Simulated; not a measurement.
# The vacancy V_F in InF3 (R-3c) at charge +1

Aim: the structure, spin and electronic states of V_F in InF3 (R-3c) with charge +1. The model is a cell of 64 host atoms with 1 F taken out.

Calculated with an electronic-structure code; plane-wave PAW DFT, PBEsol; relaxation and single points of a defect supercell at fixed charge in a uniform background.

## 1. The structure

The cell holds 63 atoms: 16 In and 47 F. Its edges and angles: a = 11.500 Å, b = 11.500 Å, c = 11.500 Å, α = 55.9°, β = 55.9°, γ = 55.9°. It derives from InF3 (space group R-3c). Nearest the centre at fractional (0.313, 0.437, 0.625): In10 at 2.08 Å, In56 at 2.08 Å, F18 at 2.93 Å, F12 at 2.93 Å, F11 at 2.93 Å, F35 at 2.93 Å, F15 at 2.95 Å, F29 at 2.95 Å. The cell carries charge +1.

As a file:

```xyz
63
Lattice="5.3935 3.1140 9.6680 -5.3935 3.1140 9.6680 0.0000 -6.2279 9.6680" Properties=species:S:1:pos:R:3 pbc="T T T"
In    0.0000    0.0000    0.0000
In    0.0000    0.0000    7.2510
F     1.6810   -0.2024    8.4595
F    -1.0158   -1.3546    8.4595
F     0.6652   -1.5570    6.0425
F     1.0158    1.3546    6.0425
F    -1.6810    0.2024    6.0425
F    -0.6652    1.5570    8.4595
In    0.0000   -3.1140    4.8340
In    0.0000   -3.1140   12.0850
F     1.6810   -3.3163   13.2935
F    -1.0158   -4.4686   13.2935
F     0.6652   -4.6709   10.8765
F     1.0158   -1.7594   10.8765
F    -1.6810   -2.9116   10.8765
In   -2.6968    1.5570    4.8340
In   -2.6968    1.5570   12.0850
F    -1.0158    1.3546   13.2935
F    -3.7125    0.2024   13.2935
F    -2.0315    0.0000   10.8765
F    -1.6810    2.9116   10.8765
F    -4.3778    1.7594   10.8765
F    -3.3620    3.1140   13.2935
In   -2.6968   -1.5570    9.6680
In   -2.6968   -1.5570   16.9190
F    -1.0158   -1.7594   18.1275
F    -3.7125   -2.9116   18.1275
F    -2.0315   -3.1140   15.7105
F    -1.6810   -0.2024   15.7105
F    -4.3778   -1.3546   15.7105
F    -3.3620    0.0000   18.1275
In    2.6968    1.5570    4.8340
In    2.6968    1.5570   12.0850
F     4.3778    1.3546   13.2935
F     1.6810    0.2024   13.2935
F     3.3620    0.0000   10.8765
F     3.7125    2.9116   10.8765
F     1.0158    1.7594   10.8765
F     2.0315    3.1140   13.2935
In    2.6968   -1.5570    9.6680
In    2.6968   -1.5570   16.9190
F     4.3778   -1.7594   18.1275
F     1.6810   -2.9116   18.1275
F     3.3620   -3.1140   15.7105
F     3.7125   -0.2024   15.7105
F     1.0158   -1.3546   15.7105
F     2.0315    0.0000   18.1275
In    0.0000    3.1140    9.6680
In    0.0000    3.1140   16.9190
F     1.6810    2.9116   18.1275
F    -1.0158    1.7594   18.1275
F     0.6652    1.5570   15.7105
F     1.0158    4.4686   15.7105
F    -1.6810    3.3163   15.7105
F    -0.6652    4.6709   18.1275
In    0.0000    0.0000   14.5020
In    0.0000    0.0000   21.7530
F     1.6810   -0.2024   22.9615
F    -1.0158   -1.3546   22.9615
F     0.6652   -1.5570   20.5445
F     1.0158    1.3546   20.5445
F    -1.6810    0.2024   20.5445
F    -0.6652    1.5570   22.9615
```

Known beforehand: the electronic dielectric constant, (2.34, 2.34, 2.39), and the static one, (6.02, 6.02, 6.89), computed on the host (DFPT, PBEsol).

The cell's shortest repeat is 10.8 Å.

## 2. Geometry, PBEsol

Each atom starts 0.05 Å or so off its site in a random direction: a symmetric start keeps its symmetry, and would miss off-centre moves and Jahn–Teller distortions. Forces are taken at one point at (¼, ¼, ¼). The cell holds 1 electron fewer than the neutral one, with a uniform background that keeps it neutral on the whole.

qp1.relax/input.yaml

```yaml
crystal:
  lattice:
    - [2.69676967, 1.5569807, 4.83400227]
    - [-2.69676967, 1.5569807, 4.83400227]
    - [0.0, -3.11396139, 4.83400227]
  atoms:
    - { symbol: In, position: [0.0, 0.0, 0.0] }
    - { symbol: In, position: [0.5, 0.5, 0.5] }
    - { symbol: F, position: [0.87334069, 0.25, 0.62665931] }
    - { symbol: F, position: [0.25, 0.62665931, 0.87334069] }
    - { symbol: F, position: [0.37334069, 0.12665931, 0.75] }
    - { symbol: F, position: [0.75, 0.37334069, 0.12665931] }
    - { symbol: F, position: [0.12665931, 0.75, 0.37334069] }
    - { symbol: F, position: [0.62665931, 0.87334069, 0.25] }
  supercell: [2, 2, 2]
  defects: [{ vacancy: 15 }]
total_charge: 1
basis:
  ecutwfc: 420
  xc_grid: 2
hamiltonian:
  xc: pbesol
kpoints:
  mp_grid: { grid: [1, 1, 1], shift: [0.25, 0.25, 0.25] }
scf:
  occupations: { method: fixed }
  max_iter: 60
output:
  forces: true
  charged_corrections: { epsilon: [2.34, 2.34, 2.39], static_epsilon: [6.02, 6.02, 6.89] }
relax:
  f_tol: 0.01
  max_steps: 80
  random_displacement: { amplitude: 0.05, seed: 7771 }
checkpoint:
  write: "../qp1.relax.run"
  compress: false
  write_wavefunctions: true
  write_every: 100000
```

Launch:

```
> dft run input.yaml --threads 4 --pin off --max-ram 6594MiB --backend cpu --events-out ev --progress --plain --runs-dir out
```

Numbers of over 12 decimals in the logs are rounded to 6 here.

Output:

```text
[... repeated set-up lines and file paths are left out, and long positions are rounded to six places ...]
Engine: dft, x86_64-unknown-linux-gnu
Pseudopotentials: kind: paw
Pseudopotential: In, paw, valence charge 13, recommended cutoff 420 eV (normal), In.paw
Pseudopotential: F, paw, valence charge 7, recommended cutoff 420 eV (normal), F.paw
Functional definition: PBEsol
  exchange = pbesol_x
  correlation = pbesol_c
Crystal: 63 atoms, lattice volume = 974.261 Å³
Basis set: ecut = 420 eV, 19017 PW (Γ), exchange–correlation on 160×160×160 points (8 copies of the dense FFT grid, shifted against one another)
Bands: 331, of which v1, the nominal top of the filled ones, is band 268 counted from 1 (267 counted from 0)
Symmetry: 1 space group operations
k-points: 1
Non-local potential: In, projectors of the file, l = 0: 2, l = 1: 2, l = 2: 2, l = 3: 2
Non-local potential: F, projectors of the file, l = 0: 2, l = 1: 2, l = 2: 1
PAW form: soft (Blöchl's): semilocal exchange-correlation on the pseudo side does not see the compensation charge
PAW frozen core: In, regenerated for the run's functional, and the local potential with it (the file was generated under x = pbe(κ = 0.804, μ = 0.219515), c = pbe(β = 0.066725))
PAW frozen core: F, regenerated for the run's functional, and the local potential with it (the file was generated under x = pbe(κ = 0.804, μ = 0.219515), c = pbe(β = 0.066725))
PAW one-centre angular grid: In, 590 points (default); XC on 64 Gauss nodes
PAW one-centre angular grid: F, 110 points (default); XC on 64 Gauss nodes
Initial density: superposition of atomic densities (neutral atoms scaled as one to the charged cell's electrons: chi_scale 0, normalization atom), corrected by the library's trained network
Initial wavefunctions: pseudopotential atomic-orbital guess
Functional: x = pbesol(κ = 0.804, μ = 0.123457), c = pbesol(β = 0.046)
SCF iter   1: F=—  HF=-126054.497583 eV  |F-HF|=—  |Δ(HF+E_count)|=         —  Δρ=8.74e-3  dr2=7.83e-1  ethr=1.77e-3  ⟨swp⟩=5.0  Hψ=984  notcnv=0  defer=61
preconditioner: auto → Resta (q_TF=auto, 2.470 Å⁻¹)  ε∞=3.4  [insulator: Δε(μ)=3.110 eV  Ē_g=17.823 eV  n_scr=258 (ndim 8)  ℏωp=27.5 eV  f_vac=0.221  ε∞_Penn≈3.4]
SCF iter   2: F=—  HF=-126054.313942 eV  |F-HF|=—  |Δ(HF+E_count)|=   1.84e-1  Δρ=2.31e-3  dr2=1.72e-1  ethr=1.46e-4  ⟨swp⟩=2.0  Hψ=581  notcnv=0  defer=61
SCF iter   3: F=—  HF=-126054.276349 eV  |F-HF|=—  |Δ(HF+E_count)|=   3.76e-2  Δρ=1.42e-3  dr2=5.68e-2  ethr=3.21e-5  ⟨swp⟩=3.0  Hψ=497  notcnv=0  defer=61
SCF iter   4: F=—  HF=-126054.267308 eV  |F-HF|=—  |Δ(HF+E_count)|=   9.04e-3  Δρ=5.39e-4  dr2=3.29e-3  ethr=1.06e-5  ⟨swp⟩=3.0  Hψ=536  notcnv=0  defer=61
SCF iter   5: F=—  HF=-126054.269705 eV  |F-HF|=—  |Δ(HF+E_count)|=   2.40e-3  Δρ=4.61e-4  dr2=1.39e-3  ethr=6.13e-7  ⟨swp⟩=3.0  Hψ=543  notcnv=0  defer=61
SCF iter   6: F=—  HF=-126054.269579 eV  |F-HF|=—  |Δ(HF+E_count)|=   1.26e-4  Δρ=1.06e-4  dr2=1.13e-4  ethr=2.59e-7  ⟨swp⟩=2.0  Hψ=596  notcnv=0  defer=61
SCF iter   7: F=—  HF=-126054.269795 eV  |F-HF|=—  |Δ(HF+E_count)|=   2.16e-4  Δρ=4.13e-5  dr2=1.65e-5  ethr=2.10e-8  ⟨swp⟩=2.0  Hψ=539  notcnv=0  defer=61
SCF iter   8: F=—  HF=-126054.269830 eV  |F-HF|=—  |Δ(HF+E_count)|=   3.47e-5  Δρ=3.15e-5  dr2=6.58e-6  ethr=3.08e-9  ⟨swp⟩=2.0  Hψ=541  notcnv=0  defer=61
SCF iter   9: F=-126054.269836 eV  HF=-126054.269834 eV  |F-HF|=1.16e-6  |Δ(HF+E_count)|=   4.75e-6  Δρ=5.11e-6  dr2=3.60e-7  ethr=4.66e-10  ⟨swp⟩=2.0  Hψ=1118  notcnv=0
SCF 1 converged in 9 iterations: F = -126054.269836 eV  dr2 = 3.60e-7
  greatest PAW one-centre occupation: 0.993 electrons in one spin orbital (limit 2), on the In atom at site 47 (counted from 0), in its partial waves of l = 2
relax step   1: F+E_penalty+E_count = -126054.26983555 eV  Δ(F+E_penalty+E_count) = +0.000e0 eV  max|allowed force component| = 1.943e0 eV/Å  Δτ_max = 0.0000 Å  (9 SCF iters, dr2 threshold 2.50e-6 eV, accepted)
[... the SCF cycles and remarks between the steps are left out from here to the last step ...]
relax step   2: F+E_penalty+E_count = -126055.68939078 eV  Δ(F+E_penalty+E_count) = -1.420e0 eV  max|allowed force component| = 5.833e-1 eV/Å  Δτ_max = 0.1924 Å  (7 SCF iters, dr2 threshold 1.00e-4 eV, accepted)
relax step   3: F+E_penalty+E_count = -126055.92532802 eV  Δ(F+E_penalty+E_count) = -2.359e-1 eV  max|allowed force component| = 4.777e-1 eV/Å  Δτ_max = 0.2000 Å  (7 SCF iters, dr2 threshold 2.13e-5 eV, accepted)
relax step   4: F+E_penalty+E_count = -126055.89932357 eV  Δ(F+E_penalty+E_count) = +2.600e-2 eV  max|allowed force component| = 2.266e-1 eV/Å  Δτ_max = 0.1682 Å  (7 SCF iters, dr2 threshold 2.06e-5 eV, rejected (line search))
relax step   5: F+E_penalty+E_count = -126055.97350341 eV  Δ(F+E_penalty+E_count) = -4.818e-2 eV  max|allowed force component| = 2.778e-2 eV/Å  Δτ_max = 0.0643 Å  (9 SCF iters, accepted)
SCF iter   1: F=—  HF=-126055.979207 eV  |F-HF|=—  |Δ(HF+E_count)|=         —  Δρ=1.69e-3  dr2=1.21e-2  ethr=1.03e-5  ⟨swp⟩=5.0  Hψ=738  notcnv=0  defer=61
SCF iter   2: F=—  HF=-126055.975202 eV  |F-HF|=—  |Δ(HF+E_count)|=   4.00e-3  Δρ=6.93e-4  dr2=1.53e-3  ethr=2.25e-6  ⟨swp⟩=2.0  Hψ=581  notcnv=0  defer=61
SCF iter   3: F=—  HF=-126055.974935 eV  |F-HF|=—  |Δ(HF+E_count)|=   2.67e-4  Δρ=1.46e-4  dr2=6.92e-5  ethr=2.85e-7  ⟨swp⟩=2.0  Hψ=542  notcnv=0  defer=60
SCF iter   4: F=—  HF=-126055.974570 eV  |F-HF|=—  |Δ(HF+E_count)|=   3.65e-4  Δρ=6.23e-5  dr2=2.07e-5  ethr=1.29e-8  ⟨swp⟩=2.0  Hψ=543  notcnv=0  defer=55
SCF iter   5: F=—  HF=-126055.974573 eV  |F-HF|=—  |Δ(HF+E_count)|=   3.35e-6  Δρ=2.30e-5  dr2=3.42e-6  ethr=3.86e-9  ⟨swp⟩=2.0  Hψ=511  notcnv=0  defer=55
SCF iter   6: F=—  HF=-126055.974575 eV  |F-HF|=—  |Δ(HF+E_count)|=   1.22e-6  Δρ=9.94e-6  dr2=6.49e-7  ethr=6.38e-10  ⟨swp⟩=2.0  Hψ=543  notcnv=0  defer=55
SCF iter   7: F=-126055.974575 eV  HF=-126055.974575 eV  |F-HF|=5.79e-8  |Δ(HF+E_count)|=   4.10e-8  Δρ=1.85e-6  dr2=4.34e-8  ethr=1.87e-11  ⟨swp⟩=2.0  Hψ=1020  notcnv=0
SCF 6 converged in 7 iterations: F = -126055.974575 eV  dr2 = 4.34e-8
relax step   6: F+E_penalty+E_count = -126055.97457476 eV  Δ(F+E_penalty+E_count) = -1.071e-3 eV  max|allowed force component| = 7.469e-3 eV/Å  Δτ_max = 0.0191 Å  (7 SCF iters, accepted)
NSCF: frozen V_eff on 1 k-points
the band table was solved once a step of the walk had ended and its energy, with any forces and stress, was formed, with the checks that follow a solve (1359 applications of the Hamiltonian). They found nothing against the state; [...]
SCF converged after 7 iterations
Free energy (F): -126055.974575 eV
Harris-Foulkes:  -126055.974575 eV  (|F-HF|=5.79e-8)
Internal energy: -126055.974575 eV  (E = F + TS)
E sigma→0 (E₀):  -126055.974575 eV
Fermi energy:    0.882241 eV
--- Per-component energies (eV) ---
  E_band       = -3422.466856
  E_kinetic    = 13582.961370
  E_local      = -53182.982462  (includes V_loc(G=0)·N_el)
  E_nonlocal   = 9454.287234
  E_hartree    = 20566.942881
  E_xc         = -7033.697639
  E_vxc        = -6270.155745  (∫ρ·V_xc dr)
  E_paw        = -74581.742925  (= ΣΔE_a)
  E_vpaw       = -8140.555569  (= ΣTr[D̂ρ^β])
  E_aug_tail   = 0.096080  (compensation charges beyond the density's cutoff)
  E_ewald      = -34867.608358
  E_core_change = 5.769244  (= ΣΔE_core)
  E_smearing   = -0.000000  (= −TS)
  E_closure    = 0.000000  (closes the sum)
  E_deformation_potential = 11.154315  (in the stress; not in F)
  Σ components = -126055.974575   (vs F -126055.974575, Δ=0.00e0)
--- Forces (eV/Å), atoms counted from 1 ---
  atom   1  In     0.00095043    -0.00397576    -0.00534906
  atom   2  In    -0.00265141    -0.00043266     0.00304740
  [... 7 atoms left out ...]
  atom  10  In    -0.00653592    -0.00567029    -0.00450258
  atom  11  F      0.00126522     0.00229153     0.00019433
  atom  12  F      0.00562560     0.00276750    -0.00551909
  [... 1 atom left out ...]
  atom  14  F     -0.00326286    -0.00050612     0.00151061
  atom  15  F      0.00434290    -0.00040727     0.00200185
  [... 2 atoms left out ...]
  atom  18  F      0.00528434    -0.00364191     0.00510579
  [... 10 atoms left out ...]
  atom  29  F      0.00414645     0.00068949    -0.00281701
  [... 5 atoms left out ...]
  atom  35  F      0.00163671    -0.00183080    -0.00014686
  [... 10 atoms left out ...]
  atom  46  F     -0.00254773    -0.00012599    -0.00082415
  [... 9 atoms left out ...]
  atom  56  In    -0.00746941     0.00590666     0.00527325
  [... 7 atoms left out ...]
  max |Σ_I F_I| component: 5.70e-6 eV/Å
--- Charged-cell corrections in eV (Makov–Payne, q = +1.000 e, ε = [6.020, 6.020, 6.890]) ---
  F (periodic)     = -126055.974575  (uncorrected; the corrections below are reported, never added to it)
  E_corr1          = +0.333087  (monopole, q²α_M/2ε̄L, of the cell on which ε is isotropic)
  F Makov-Payne    = -126055.641487  (F + E_corr1; no measured alignment; for a localised charge, not one spread in a band: unchecked)
  no potential alignment in this run, which stands beside a crystal: run the host's input off dft write-host-input, and read the two finished runs by dft place-levels (neither reads a slab, a wire or a sheet, whose cell leaves a vacuum)
--- Band table (eV) ---
  k-point 0: bands = ["-19.5404", "-19.5048", "-19.3290", "-19.2839", [... 323 left out ...] "14.5120", "14.5520", "14.6512", "14.7656"]
--- Relaxed structure (6 steps of the walk, 5 accepted, 0 SCFs on fresh bases) ---
  F+E_penalty+E_count = -126055.97457476 eV   max|allowed force component| = 7.469e-3 eV/Å
  atoms:
    - { symbol: In, position: [-0.007195, -0.006142, 0.007962] }
    - { symbol: In, position: [0.247472, 0.252476, 0.250101] }
    [... 7 atoms left out ...]
    - { symbol: In, position: [0.240767, 0.221339, 0.769217] }
    - { symbol: F, position: [0.428689, 0.138456, 0.812704] }
    - { symbol: F, position: [0.130042, 0.321238, 0.922683] }
    [... 1 atom left out ...]
    - { symbol: F, position: [0.374046, 0.185182, 0.569970] }
    - { symbol: F, position: [0.074205, 0.376991, 0.682134] }
    [... 2 atoms left out ...]
    - { symbol: F, position: [0.428635, 0.619871, 0.327228] }
    [... 10 atoms left out ...]
    - { symbol: F, position: [0.372881, 0.675618, 0.567872] }
    [... 5 atoms left out ...]
    - { symbol: F, position: [0.611345, 0.321147, 0.437277] }
    [... 10 atoms left out ...]
    - { symbol: F, position: [0.564665, 0.375786, 0.679991] }
    [... 9 atoms left out ...]
    - { symbol: In, position: [0.528482, 0.509065, 0.480760] }
    [... 7 atoms left out ...]
```

Elapsed: 76 s, on 4 threads of Intel Xeon Platinum 8488C (Sapphire Rapids), shared host; peak memory 2.1 GiB; 4.5 min of CPU time.

Relaxation path:

```tsv
step	energy less that of the first step (eV)	largest force component (eV/Å)
1	0.0000	1.9425
2	-1.4196	0.5833
3	-1.6555	0.4777
4	-1.6295	0.2266
5	-1.7037	0.0278
6	-1.7047	0.0075
```

Relaxation step 4 was tried and not accepted.

The atoms that moved most (Å, from the sites as typed, ahead of the random displacement, the mean shift of all atoms taken out):

```tsv
atom	dx	dy	dz	length
In10	0.112	-0.237	-0.179	0.318
In56	0.112	0.237	0.179	0.317
F13	0.224	-0.152	-0.111	0.293
F52	0.224	0.152	0.111	0.292
F55	-0.193	0.000	0.000	0.193
F27	-0.034	-0.089	-0.096	0.135
F50	-0.034	0.088	0.095	0.134
F12	-0.008	0.128	-0.008	0.128
```

The largest force component ends at 0.0075 eV/Å, within the tolerance of 0.01 eV/Å. The energy fell by 1.70 eV, counted from the randomly displaced start.

The atoms nearest to the centre after the run:

```tsv
atom	distance (Å)
In56	2.394
In10	2.397
F18	2.808
F12	2.808
F35	2.828
F11	2.828
F29	2.834
F15	2.837
```

(Continued in part 2 of 2.)

[Logs are printed without paths, hosts, clocks, repeated set-up lines and the standing remarks that a program may print on its own settings, such as how far it seeks lower states.]

[Hosts, paths, dates, database ids (printed as entryN), source tags and the programs' standing remarks are cut or masked in the printed files.]

[A defect's name tells the site on which it was built; relaxed atoms can leave that site.]

[For some hosts the program warned that the k-mesh of the response run may be too coarse for force constants and the static dielectric constant; such warnings are not shown here.]
